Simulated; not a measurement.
# TaC (Fm-3m): thermal expansion from first principles

Wanted: α(T), C_P(T) and B(T) of TaC in the quasi-harmonic approximation.

Main program and level: unnamed code; DFT LDA, scalar-relativistic, plane waves, PAW; PAW set soft_1.

Most raw output is cut from this account.

The database entry behind the starting cell differs from later determinations by our own check (0.1 to 0.3 % short, probably kX units), so it need not match the best structure at ambient conditions.

## 1. The starting structure

It takes space group Fm-3m (No. 225, cubic). Conventional cell: a = 4.446 Å, b = 4.446 Å, c = 4.446 Å, α = 90.00°, β = 90.00°, γ = 90.00°. Nearest to Ta lie 6 C at 2.22 Å. Nearest to C lie 6 Ta at 2.22 Å. Farther neighbours are not listed.

## 2. Probe on a coarse mesh

A cheap single point shows whether the cell is a metal or an insulator and how far it is from rest; that sets the k-mesh and the occupations of what follows.

input.yaml reads:

```yaml
crystal:
  lattice:
    - [0.0, 2.223, 2.223]
    - [2.223, 0.0, 2.223]
    - [2.223, 2.223, 0.0]
  atoms:
    - { symbol: Ta, position: [0.0, 0.0, 0.0] }
    - { symbol: C, position: [0.5, 0.5, 0.5] }
kpoints:
  mp_grid: { grid: [8, 8, 8] }
hamiltonian:
  xc: lda
  pseudopotentials: { kind: paw, paw: { folder: soft_1 }, xc_functional: pbe }
scf:
  occupations: { method: gaussian, width: 0.1 }
  lower_state_search: "off"
output:
  forces: true
  stress: true
  eigenvalues: true
```

Run with:

```bash
$ dft run input.yaml --threads 8 --pin off --max-ram 16384MiB --backend cpu --events-out ev --progress --plain --runs-dir out
```

Run time: 0.28 s. Hardware: 8 threads of Arm Neoverse V2, shared host; peak memory 0.27 GiB.

This step gave:

* pressure: -7.410 GPa
* volume per atom: 10.99 Å³/atom
* gap on the k-mesh: 0 eV

The start is under -7.4 GPa at this level and looks like a metal on this mesh.

## 3. Finding the static equilibrium

Phonons are second derivatives about a minimum, so cell and atoms are relaxed first, inside the symmetry of the start.

Edit input.yaml of step 2 so:

```diff
@@ -9,3 +9,3 @@
 kpoints:
-  mp_grid: { grid: [8, 8, 8] }
+  mp_grid: { grid: [16, 16, 16] }
 hamiltonian:
@@ -20 +20,6 @@
   eigenvalues: true
+relax:
+  adjacent_minimum: "off"
+  f_tol: 0.005
+  max_steps: 80
+  cell: { stress_tol: 0.05 }
```

Run time: 1.9 s. Hardware: 8 threads; peak memory 0.35 GiB.

Relaxation path:

| step | energy less that of the first step (eV) | largest force component (eV/Å) | pressure (GPa) | volume (Å³) |
| --- | --- | --- | --- | --- |
| 1 | 0.0000 | 0.0000 | -7.48 | 21.97 |
| 2 | -0.0081 | 0.0000 | 4.79 | 21.22 |
| 3 | -0.0118 | 0.0000 | -0.16 | 21.51 |
| 4 | -0.0118 | 0.0000 | 0.00 | 21.50 |
| 5* | -0.0113 | 0.0000 | -0.04 | 21.50 |

Relaxation steps marked * repeat the geometry before them on a plane-wave basis chosen anew for their cell, so energy and pressure can jump there.

The run keeps the 48 symmetry operations that it works with, so distortions that break them were not tested.

| conventional cell, symmetrised | before | after | change |
| --- | --- | --- | --- |
| a (Å) | 4.446 | 4.414 | -0.7 % |
| b (Å) | 4.446 | 4.414 | -0.7 % |
| c (Å) | 4.446 | 4.414 | -0.7 % |
| volume (Å³/atom) | 10.99 | 10.75 | -2.1 % |

Final coordinates:

```xyz
2
Lattice="0.0000 2.2070 2.2070 2.2070 0.0000 2.2070 2.2070 2.2070 0.0000" Properties=species:S:1:pos:R:3 pbc="T T T"
Ta    0.0000    0.0000    0.0000
C     2.2070    2.2070    2.2070
```

This step gave:

```
pressure        : -0.03803 GPa
volume per atom : 10.75 Å³/atom
```

The relaxation ends with a pressure of -0.04 GPa.

## 4. Relaxing to small residual forces and stress

The relaxation is repeated with tighter thresholds on force and stress, since phonons are sensitive to what is left; a change of mesh or smearing in the input moves the cell too.

input.yaml, the sections that differ from step 3:

```yaml
crystal:
  lattice:
    - [0.0, 2.2070045026, 2.2070045026]
    - [2.2070045026, 0.0, 2.2070045026]
    - [2.2070045026, 2.2070045026, 0.0]
  atoms:
    - { symbol: Ta, position: [0.0, 0.0, 0.0] }
    - { symbol: C, position: [0.5, 0.5, 0.5] }
scf:
  occupations: { method: methfessel_paxton, width: 0.2 }
  lower_state_search: "off"
relax:
  adjacent_minimum: "off"
  f_tol: 0.001
  max_steps: 60
  cell: { stress_tol: 0.01 }
# kpoints, hamiltonian, output: as in step 3
```

The job ended after 1.4 s (8 threads; peak memory 0.35 GiB).

Little changed from the start: no atom moved by 0.005 Å and no cell edge by 0.1 %.

Numbers from this step:

- pressure: 1.11e-4 GPa

The residual pressure is 1.1e-4 GPa, small enough for phonons.

## 5. Phonons on strained cells

Thermal expansion follows from how the free energy of the vibrations (and of the electrons in a metal) changes with strain, so the program makes strained cells, their phonons and a fit in one run.

input.yaml, the sections that differ from step 4:

```yaml
crystal:
  lattice:
    - [0.0, 2.2068843923, 2.2068843923]
    - [2.2068843923, 0.0, 2.2068843923]
    - [2.2068843923, 2.2068843923, 0.0]
  atoms:
    - { symbol: Ta, position: [0.0, 0.0, 0.0] }
    - { symbol: C, position: [0.5, 0.5, 0.5] }
output:
  eigenvalues: true
phonons:
  method: dfpt
  qmesh: [4, 4, 4]
  temperatures: { t_max: 1200.0, t_step: 50 }
  thermal_expansion: {}
# kpoints, hamiltonian, scf: as in step 4
# relax: removed
```

Run time: 9.7 min. Hardware: 8 threads; peak memory 3.6 GiB.

Numbers from this step:

```
pressure                                         : -0.02294 GPa
volume expansion coefficient at 298 K            : 15.48 1e-6/K
C_P at 298 K                                     : 18.49 J/mol-atom/K
entropy at 298 K                                 : 20.47 J/mol-atom/K
isothermal bulk modulus at 298 K                 : 346.9 GPa
Grüneisen parameter at 298 K                     : 1.912
volume at 298 K                                  : 10.83 Å³/atom
principal linear expansion coefficients at 298 K : 5.161, 5.161, 5.161 1e-6/K
```

Strained cells of the study; zero-point energy where phonons were solved; the pressures are stresses at a fixed cutoff and can carry an offset from the finite basis. Expansion cells, by row:

| cell | \|a\| (Å) | \|b\| (Å) | \|c\| (Å) | V (Å³/atom) | E - E_lowest (meV/atom) | pressure, compression positive (GPa) | gap (eV) | zero-point energy (meV/atom) |
| --- | --- | --- | --- | --- | --- | --- | --- | --- |
| 1 | 3.121 | 3.121 | 3.121 | 10.75 | 0 | -0.035 | - | - |
| 2 | 3.146 | 3.146 | 3.146 | 11.01 | 6.814 | -8.214 | - | - |
| 3 | 3.096 | 3.096 | 3.096 | 10.49 | 6.98 | 9.005 | - | - |
| 4 | 3.121 | 3.121 | 3.121 | 10.75 | 0 | -0.087 | - | 72.37 |
| 5 | 3.137 | 3.137 | 3.137 | 10.91 | 2.747 | -5.3 | - | 70.58 |
| 6 | 3.145 | 3.145 | 3.145 | 11 | 6.488 | -8.024 | - | 69.61 |
| 7 | 3.158 | 3.158 | 3.158 | 11.13 | 14.39 | -11.71 | - | 68.22 |
| 8 | 3.09 | 3.09 | 3.09 | 10.43 | 10.89 | 11.37 | - | - |
| 9 | 3.106 | 3.106 | 3.106 | 10.59 | 2.655 | 5.464 | - | - |
| 10 | 3.176 | 3.176 | 3.176 | 11.33 | 31.84 | -16.89 | - | - |

Quasi-harmonic; a, b, c are the run's own cell vectors. Expansion, by row:

| T (K) | a (Å) | b (Å) | c (Å) | alpha (deg) | beta (deg) | gamma (deg) | cell volume (Å³/cell) | alpha_a (1e-6/K) | alpha_b (1e-6/K) | alpha_c (1e-6/K) | alpha_V (1e-6/K) | C_P (J/mol-atom/K) | C_V (J/mol-atom/K) | S (J/mol-atom/K) | B_T (GPa) | B_S (GPa) | Grueneisen | extrapolation | fit error (1e-6/K) |
| --- | --- | --- | --- | --- | --- | --- | --- | --- | --- | --- | --- | --- | --- | --- | --- | --- | --- | --- | --- |
| 0 | 3.126 | 3.126 | 3.126 | 60 | 60 | 60 | 21.6 | 0 | 0 | 0 | 0 | 0 | 0 | 0 | 354.1 | 354.1 | - | 0 | 0 |
| 50 | 3.126 | 3.126 | 3.126 | 60 | 60 | 60 | 21.6 | 1.19 | 1.19 | 1.19 | 3.56 | 3.817 | 3.815 | 1.336 | 353.9 | 354 | 2.146 | 0 | 0 |
| 100 | 3.126 | 3.126 | 3.126 | 60 | 60 | 60 | 21.61 | 2.74 | 2.74 | 2.74 | 8.22 | 9.081 | 9.066 | 5.86 | 352.9 | 353.5 | 2.083 | 0 | 0 |
| 150 | 3.127 | 3.127 | 3.127 | 60 | 60 | 60 | 21.62 | 3.52 | 3.52 | 3.52 | 10.55 | 11.93 | 11.89 | 10.1 | 351.7 | 352.8 | 2.032 | 0 | 0 |
| 200 | 3.128 | 3.128 | 3.128 | 60 | 60 | 60 | 21.63 | 4.17 | 4.17 | 4.17 | 12.5 | 14.48 | 14.41 | 13.89 | 350.2 | 351.9 | 1.978 | 0 | 0 |
| 250 | 3.128 | 3.128 | 3.128 | 60 | 60 | 60 | 21.65 | 4.72 | 4.72 | 4.72 | 14.17 | 16.73 | 16.61 | 17.37 | 348.6 | 351 | 1.938 | 0 | 0 |
| 298.1 | 3.129 | 3.129 | 3.129 | 60 | 60 | 60 | 21.66 | 5.16 | 5.16 | 5.16 | 15.48 | 18.49 | 18.32 | 20.47 | 346.9 | 350 | 1.912 | 0 | 0 |
| 300 | 3.129 | 3.129 | 3.129 | 60 | 60 | 60 | 21.66 | 5.18 | 5.18 | 5.18 | 15.53 | 18.55 | 18.38 | 20.59 | 346.8 | 349.9 | 1.911 | 0 | 0 |
| 350 | 3.13 | 3.13 | 3.13 | 60 | 60 | 60 | 21.68 | 5.54 | 5.54 | 5.54 | 16.61 | 19.97 | 19.75 | 23.56 | 345 | 348.8 | 1.894 | 0 | 0 |
| 400 | 3.131 | 3.131 | 3.131 | 60 | 60 | 60 | 21.7 | 5.83 | 5.83 | 5.83 | 17.48 | 21.08 | 20.81 | 26.3 | 343.1 | 347.6 | 1.883 | 0 | 0.01 |
| 450 | 3.132 | 3.132 | 3.132 | 60 | 60 | 60 | 21.72 | 6.06 | 6.06 | 6.06 | 18.19 | 21.95 | 21.62 | 28.84 | 341.1 | 346.3 | 1.877 | 0 | 0.01 |
| 500 | 3.133 | 3.133 | 3.133 | 60 | 60 | 60 | 21.74 | 6.26 | 6.26 | 6.26 | 18.78 | 22.65 | 22.26 | 31.18 | 339.1 | 345.1 | 1.873 | 0 | 0.01 |
| 550 | 3.134 | 3.134 | 3.134 | 60 | 60 | 60 | 21.76 | 6.43 | 6.43 | 6.43 | 19.29 | 23.23 | 22.77 | 33.37 | 337 | 343.7 | 1.871 | 0 | 0.01 |
| 600 | 3.135 | 3.135 | 3.135 | 60 | 60 | 60 | 21.78 | 6.58 | 6.58 | 6.58 | 19.73 | 23.7 | 23.19 | 35.41 | 335 | 342.4 | 1.87 | 0 | 0.01 |
| 650 | 3.136 | 3.136 | 3.136 | 60 | 60 | 60 | 21.8 | 6.71 | 6.71 | 6.71 | 20.13 | 24.1 | 23.53 | 37.33 | 332.9 | 341 | 1.87 | 0 | 0.01 |
| 700 | 3.137 | 3.137 | 3.137 | 60 | 60 | 60 | 21.82 | 6.83 | 6.83 | 6.83 | 20.5 | 24.45 | 23.81 | 39.13 | 330.7 | 339.6 | 1.871 | 0 | 0.01 |
| 750 | 3.138 | 3.138 | 3.138 | 60 | 60 | 60 | 21.85 | 6.95 | 6.95 | 6.95 | 20.84 | 24.75 | 24.05 | 40.82 | 328.6 | 338.2 | 1.873 | 0 | 0.01 |
| 800 | 3.139 | 3.139 | 3.139 | 60 | 60 | 60 | 21.87 | 7.05 | 7.05 | 7.05 | 21.16 | 25.03 | 24.26 | 42.43 | 326.4 | 336.7 | 1.875 | 0 | 0.01 |
| 850 | 3.14 | 3.14 | 3.14 | 60 | 60 | 60 | 21.89 | 7.16 | 7.16 | 7.16 | 21.47 | 25.27 | 24.44 | 43.95 | 324.1 | 335.2 | 1.877 | 0 | 0 |
| 900 | 3.141 | 3.141 | 3.141 | 60 | 60 | 60 | 21.92 | 7.26 | 7.26 | 7.26 | 21.77 | 25.5 | 24.59 | 45.41 | 321.9 | 333.8 | 1.88 | 0 | 0 |
| 950 | 3.142 | 3.142 | 3.142 | 60 | 60 | 60 | 21.94 | 7.35 | 7.35 | 7.35 | 22.06 | 25.71 | 24.74 | 46.79 | 319.6 | 332.2 | 1.883 | 0 | 0.01 |
| 1000 | 3.144 | 3.144 | 3.144 | 60 | 60 | 60 | 21.97 | 7.45 | 7.45 | 7.45 | 22.35 | 25.91 | 24.86 | 48.12 | 317.3 | 330.7 | 1.886 | 0 | 0.01 |
| 1050 | 3.145 | 3.145 | 3.145 | 60 | 60 | 60 | 21.99 | 7.54 | 7.54 | 7.54 | 22.63 | 26.1 | 24.98 | 49.38 | 315 | 329.2 | 1.89 | 0 | 0.01 |
| 1100 | 3.146 | 3.146 | 3.146 | 60 | 60 | 60 | 22.02 | 7.64 | 7.64 | 7.64 | 22.92 | 26.28 | 25.08 | 50.6 | 312.7 | 327.6 | 1.894 | 0 | 0.01 |
| 1150 | 3.147 | 3.147 | 3.147 | 60 | 60 | 60 | 22.04 | 7.73 | 7.73 | 7.73 | 23.2 | 26.45 | 25.18 | 51.77 | 310.3 | 326 | 1.898 | 0 | 0.01 |
| 1200 | 3.148 | 3.148 | 3.148 | 60 | 60 | 60 | 22.07 | 7.83 | 7.83 | 7.83 | 23.49 | 26.63 | 25.27 | 52.9 | 307.9 | 324.4 | 1.902 | 0 | 0.02 |

Table of expansion coefficient by temperature; values in 1e-6/K:

| temperature (K) | volume | principal 1 |
| --- | --- | --- |
| 0 | 0 | 0 |
| 50 | 3.56 | 1.19 |
| 100 | 8.22 | 2.74 |
| 150 | 10.6 | 3.52 |
| 200 | 12.5 | 4.17 |
| 250 | 14.2 | 4.72 |
| 298 | 15.5 | 5.16 |
| 300 | 15.5 | 5.18 |
| 350 | 16.6 | 5.54 |
| 400 | 17.5 | 5.83 |
| 450 | 18.2 | 6.06 |
| 500 | 18.8 | 6.26 |
| 550 | 19.3 | 6.43 |
| 600 | 19.7 | 6.58 |
| 650 | 20.1 | 6.71 |
| 700 | 20.5 | 6.83 |
| 750 | 20.8 | 6.95 |
| 800 | 21.2 | 7.05 |
| 850 | 21.5 | 7.16 |
| 900 | 21.8 | 7.26 |
| 950 | 22.1 | 7.35 |
| 1000 | 22.4 | 7.45 |
| 1050 | 22.6 | 7.54 |
| 1100 | 22.9 | 7.64 |
| 1150 | 23.2 | 7.73 |
| 1200 | 23.5 | 7.83 |

At 298 K the volume expansion is 15.5 × 10⁻⁶/K and B_T is 347 GPa. The program raised the cutoff to 487.2 eV by itself: with no cutoff typed, the study takes about 1.16 times the default for its relaxations and scales it with the volume for the phonons.

## 6. Results

* settings of these figures: LDA, 487.2 eV, k 16×16×16, q 4×4×4
* volume expansion coefficient at 298 K: 15.48 1e-6/K
* C_P at 298 K: 18.49 J/mol-atom/K
* entropy at 298 K: 20.47 J/mol-atom/K
* isothermal bulk modulus at 298 K: 346.9 GPa
* Grüneisen parameter at 298 K: 1.912
* volume at 298 K: 10.83 Å³/atom
* principal linear expansion coefficients at 298 K: 5.161, 5.161, 5.161 1e-6/K

What this shows: Near room temperature TaC expands by 15.5 × 10⁻⁶/K in volume by LDA, with C_P = 18.5 J/(mol K) per mole of atoms and B_T = 347 GPa. C_P at room temperature is 74 % of the classical 3R an atom, so the stiffest modes are still partly frozen out. In this metal the study includes the electrons' free energy, which adds a term that grows with temperature, so the heat capacities need not level off at 3R. The PAW files were made for PBE and are used here under another functional, for which the program regenerates the frozen cores.

[Logs are printed without paths, hosts, clocks, repeated set-up lines and the standing remarks that a program may print on its own settings, such as how far it seeks lower states.]

[Hosts, paths, dates, database ids (printed as entryN), source tags and the programs' standing remarks are cut or masked in the printed files.]

[A step with changed settings may run another functional than the one named; its input shows which.]
